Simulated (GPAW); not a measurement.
Records of electronic-structure calculations.

**MgCr2O4 (Fd-3m): the O K absorption edge**

Symmetry: Fd-3m, No. 227, cubic system. Conventional cell: a = 8.329 Å, b = 8.329 Å, c = 8.329 Å, α = 90.00°, β = 90.00°, γ = 90.00°. Nearest to Cr lie 6 O at 1.99 Å. Nearest to Mg lie 4 O at 1.97 Å. Nearest to O lie 1 Mg at 1.97 Å and 3 Cr at 1.99 Å. Farther neighbours and most contacts between anions are not listed.

```
method                                               : X-ray absorption from dipole matrix elements to empty bands, plane-wave PAW LDA+U (and 1 further level or step)
program                                              : GPAW 26.7.0
settings of one run                                  : Hubbard u Cr: 3 eV, absorber element O, edge K, core hole FCH, cutoff 500 eV, 3×3×3 k-mesh, smearing width 0.02 eV, collinear spin, charge keyword 0 e, hole distance 5.889 Å, k mesh spectrum 4×4×4, empty bands 109, core width tabulated 0.1559 eV, starting moments on Cr, summing to 0 μB
cost                                                 : 4 runs, 7.8 min in all on 4 MPI ranks of Intel Xeon Platinum 8488C (Sapphire Rapids), shared host (the runs of this entry)
notes                                                : The holes are only 5.9 Å apart, so the shape is probably not converged with cell size; no larger cell was run here. The mesh is coarse (0.33 Å⁻¹ between points), so small maxima may be mesh ripples. The structure is a published determination, not relaxed.
absorber and edge                                    : O K, atom 7 of the ground-state input (counted from 1)
surroundings                                         : 1 Mg at 1.97 Å and 3 Cr at 1.99 Å (distorted tetrahedral, site symmetry 3m)
highest intensity below 16 eV                        : 9.7 eV above the zero, height 2.12
photon energy of the zero (spin-polarised hole, raw) : 526.3 eV (LDA puts this hole about 4 eV below PBE, itself good to a few eV)
```

The O K edge of atom 7, with 1 Mg at 1.97 Å and 3 Cr at 1.99 Å (distorted tetrahedral, site symmetry 3m), has its highest intensity of the first 16 eV at 9.7 eV above the zero, near 536 eV in photon energy (LDA puts this hole about 4 eV below PBE, itself good to a few eV), 2.1 times the mean level of the first 20 eV (Gaussian full width 0.9 eV up to 4 eV, rising linearly to 3.5 eV at 25 eV). The hole lies in one spin channel, while the script sums the empty states of both and takes the lower zero; where the two channels are split, this blurs and shifts the curve.

[Logs are printed without paths, hosts, clocks, repeated set-up lines and the standing remarks that a program may print on its own settings, such as how far it seeks lower states.]

[Hosts, paths, dates, database ids (printed as entryN), source tags and the programs' standing remarks are cut or masked in the printed files.]

[Lists of maxima count a maximum above −3 eV only where it reaches 4 % of the highest in the window and stands out from its surroundings by 2 % of it (1.5 % where it reaches 55 %); shoulders and weaker maxima are passed over, and of the rest the first, up to two pre-edge ones and the few strongest are named.]
